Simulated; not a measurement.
# SiO2 (P3_121): P_Si, q = +1, part 3 of 3

Wanted: the geometry of P_Si at charge +1 in SiO2 (P3_121), and the states that it brings. We take a cell of 72 host atoms with 1 Si taken out and 1 P put in.

Plane-wave PAW DFT, r2SCAN, HSE06 and PBE0 form with 0.4 exact exchange; relaxation and single points of a defect supercell at fixed charge in a uniform background.

So far. Step 4 (Levels and charges at this geometry): Under HSE06 at the zone centre alone, the highest filled state is spread over 31 of 72 atoms, and the lowest empty one, 7.73 eV above it, is spread over 66 of 72 atoms.

**5. Single point on the relaxed structure**

Level of this step: plane-wave PAW DFT, HSE06; single point of a supercell at fixed charge in a uniform background; PAW set soft_1.

The energy is taken again at one point at (¼, ¼, ¼), on the same structure.

The sampling is now one point at (¼, ¼, ¼).

File qp1.hybq/input.yaml:

```yaml
crystal:
  checkpoint: "../qp1.hrelax.run"
  host: checkpoint
total_charge: 1
basis:
  ecutwfc: 420
  xc_grid: 2
hamiltonian:
  xc: hse06
  pseudopotentials: { kind: paw, paw: { folder: soft_1 } }
kpoints:
  mp_grid: { grid: [1, 1, 1], shift: [0.25, 0.25, 0.25] }
scf:
  occupations: { method: fixed }
  max_iter: 100
output:
  forces: true
  charged_corrections:
    epsilon: [2.49, 2.49, 2.52]
    static_epsilon: [4.64, 4.64, 4.86]
    defect_position: [0.265514, 0.265514, 0.5]
  eigenvalues: true
checkpoint:
  read: "../qp1.hrelax.run"
  write: "../qp1.hybq.run"
  compress: false
  write_wavefunctions: false
  write_every: 100000
```

Command:

```console
> dft run input.yaml --threads 8 --pin off --max-ram 18841MiB --backend cpu --events-out ev --progress --plain --runs-dir out
```

Numbers of over 12 decimals in the logs are rounded to 6 here.

What it wrote:

```text
[...]
Warning: kpoints.mp_grid.shift: disabling space-group detection — at a shift other than 0 and half a step a hybrid functional's run that is held to the crystal's symmetry can end above its lowest state, and by default nothing tells of it, so the full k-mesh [...]
[...]
Crystal: 72 atoms, lattice volume = 908.797 Å³
Basis set: ecut = 420 eV, 17845 PW (Γ), exchange–correlation on 144×144×150 points (8 copies of the dense FFT grid, shifted against one another)
Bands: 264, of which v1, the nominal top of the filled ones, is band 192 counted from 1 (191 counted from 0)
Symmetry: 1 space group operations
k-points: 1
[...]
Stability of the state it starts from, as read at its close in the unpolarized treatment: not read, because the functional holds exact exchange (a hybrid, or Hartree-Fock), whose exchange loop this test does not read (fock_operator)
[...]
Free energy (F): -42708.785692 eV
[...]
Internal energy: -42708.785692 eV  (E = F + TS)
E sigma→0 (E₀):  -42708.785692 eV
Fermi energy:    1.178782 eV
[...]
--- Forces (eV/Å), atoms counted from 1 ---
  atom   1  Si     0.00151864     0.00228172     0.00009717
  atom   2  Si     0.00208603     0.00021827     0.00248742
  [... 1 atom left out ...]
  atom   4  O     -0.00235066     0.01232870    -0.00210574
  [... 4 atoms left out ...]
  atom   9  O      0.00529540    -0.01143280     0.00088586
  atom  10  P     -0.00076448    -0.00168793    -0.00005230
  [... 1 atom left out ...]
  atom  12  Si    -0.00136230     0.00185024    -0.00282303
  [... 1 atom left out ...]
  atom  14  O     -0.01208325    -0.00075509    -0.00050959
  atom  15  O      0.00671431    -0.01297929    -0.00134875
  atom  16  O      0.01223390     0.00412776     0.00227876
  [... 13 atoms left out ...]
  atom  30  Si    -0.00011605     0.00540627    -0.00190285
  [... 7 atoms left out ...]
  atom  38  Si     0.00466086     0.00306707     0.00189699
  [... 34 atoms left out ...]
  max |Σ_I F_I| component: 1.85e-4 eV/Å
[...]
--- Band table (eV) ---
[...]
```

Elapsed: 2.7 min, on 8 threads of Arm Neoverse V1, shared host; peak memory 2.8 GiB; 21 min of CPU time.

Under HSE06 at one point at (¼, ¼, ¼) the largest force component on this structure is 0.01 eV/Å. Filled and empty levels lie 8.54 eV apart.

**6. Single point, PBE0 form with 0.4 exact exchange**

PBE0 form with 0.4 exact exchange on the same structure is run to see how far the result rests on the functional; the sampling changes too, to the zone centre alone, so differences hold both changes.

The sampling is now the zone centre alone.

qp1.hyb2/input.yaml, as its differences from qp1.hybq/input.yaml of step 5:

```diff
@@ -8,6 +8,6 @@
 hamiltonian:
-  xc: hse06
+  xc: { preset: pbe0, exx: 0.4 }
   pseudopotentials: { kind: paw, paw: { folder: soft_1 } }
 kpoints:
-  mp_grid: { grid: [1, 1, 1], shift: [0.25, 0.25, 0.25] }
+  mp_grid: { grid: [1, 1, 1] }
 scf:
@@ -24,3 +24,3 @@
   read: "../qp1.hrelax.run"
-  write: "../qp1.hybq.run"
+  write: "../qp1.hyb2.run"
   compress: false
```

What it wrote:

```text
[...]
Warning: checkpoint.read: hamiltonian.xc differs: saved hse06, current {"exchange":"pbe","correlation":"pbe","exx":{"coeff":0.4,"omega":null}}; the SCF iterates under this deck's functional from the saved state
[...]
Crystal: 72 atoms, lattice volume = 908.797 Å³
Basis set: ecut = 420 eV, 17845 PW (Γ), exchange–correlation on 144×144×150 points (8 copies of the dense FFT grid, shifted against one another)
Bands: 264, of which v1, the nominal top of the filled ones, is band 192 counted from 1 (191 counted from 0)
Symmetry: 2 space group operations
[...]
k-points: 1
[...]
SCF iter   4: F=-42700.080626 eV  HF=-42700.080695 eV  |F-HF|=6.96e-5  |Δ(HF+E_count)|=   2.10e-3  Δρ=1.84e-4  dr2=1.97e-4  ethr=3.80e-8  ⟨swp⟩=5.0  Hψ=1664  notcnv=0
[...]
SCF 1 stopped early in 4 iterations: F = -42700.080626 eV  dr2 = 1.97e-4
[...]
Free energy (F): -42728.834055 eV
[...]
Internal energy: -42728.834055 eV  (E = F + TS)
E sigma→0 (E₀):  -42728.834055 eV
Fermi energy:    -0.284753 eV
[...]
--- Forces (eV/Å), atoms counted from 1 ---
  atom   1  Si     0.00435359     0.00754064    -0.00000000
  atom   2  Si    -0.02286249     0.00286186    -0.01258257
  [... 1 atom left out ...]
  atom   4  O      0.08543114     0.19199327     0.21156268
  [... 4 atoms left out ...]
  atom   9  O     -0.24542594    -0.17121145     0.02533327
  atom  10  P      0.00430379     0.00745437    -0.00000000
  [... 1 atom left out ...]
  atom  12  Si     0.01390968    -0.01836857     0.01258257
  [... 1 atom left out ...]
  atom  14  O     -0.02556050    -0.29815082    -0.02533327
  atom  15  O      0.18124168     0.01743580     0.09645148
  atom  16  O      0.12355548     0.16998217    -0.21156268
  [... 13 atoms left out ...]
  atom  30  Si    -0.02554413     0.00972406     0.01776760
  [... 7 atoms left out ...]
  atom  38  Si     0.02119335    -0.01725983    -0.01776760
  [... 34 atoms left out ...]
  max |Σ_I F_I| component: 5.06e-5 eV/Å
[...]
--- Band table (eV) ---
[...]
```

The job ended after 1.8 min (8 threads; peak memory 2.9 GiB).

Under PBE0 form with 0.4 exact exchange at the zone centre alone the largest force component on this structure is 0.30 eV/Å, so it isn't at rest in these settings. Filled and empty levels lie 10.10 eV apart, against 7.73 eV under HSE06 at the same k-points.

**7. Summary of results**

| Quantity | Value |
| --- | --- |
| charge | +1 |
| total moment | none, the run has no spin polarisation |
| energy gained in the first finished relaxation of this state as set up | 4.20 eV, from the randomly displaced start |
| largest displacement from the ideal sites (HSE06) | 0.15 Å, counted against the far atoms |
| neighbours of P10 (HSE06) | O 1.52, O 1.52, O 1.53, O 1.53, Si 3.06, Si 3.06, Si 3.07, Si 3.07 Å |
| move of P10 off its site | 0.06 Å |
| highest filled state at the first k-point | spread over 31 of 72 atoms |
| lowest empty state at the first k-point | 7.73 eV above it, spread over 66 of 72 atoms |

At charge +1 the cell relaxes by 4.20 eV from its start (a figure that depends in part on that start) in its first finished relaxation; after the last one (HSE06) atoms stand up to 0.15 Å from the ideal sites; at the first k-point the highest filled state is spread over 31 of 72 atoms and the lowest empty one lies 7.73 eV above it. The energy fell by 4.198 eV from the randomly displaced start; against the sites as typed, O9 ends farthest off, by 0.13 Å, once the mean shift is taken out. Under HSE06, from the first step to the last the energy fell by 0.025 eV, and the largest move was 0.027 Å (O60). Limits: sampling at the zone centre alone can move energies of charged and open-shell states by tenths of an eV or more in cells of this size; the structures are those of HSE06; force components of up to 0.30 eV/Å remain in a run at the final settings.

[Logs are printed without paths, hosts, clocks, repeated set-up lines and the standing remarks that a program may print on its own settings, such as how far it seeks lower states.]

[Hosts, paths, dates, database ids (printed as entryN), source tags and the programs' standing remarks are cut or masked in the printed files.]

[A defect's name tells the site on which it was built; relaxed atoms can leave that site.]

[For some hosts the program warned that the k-mesh of the response run may be too coarse for force constants and the static dielectric constant; such warnings are not shown here.]
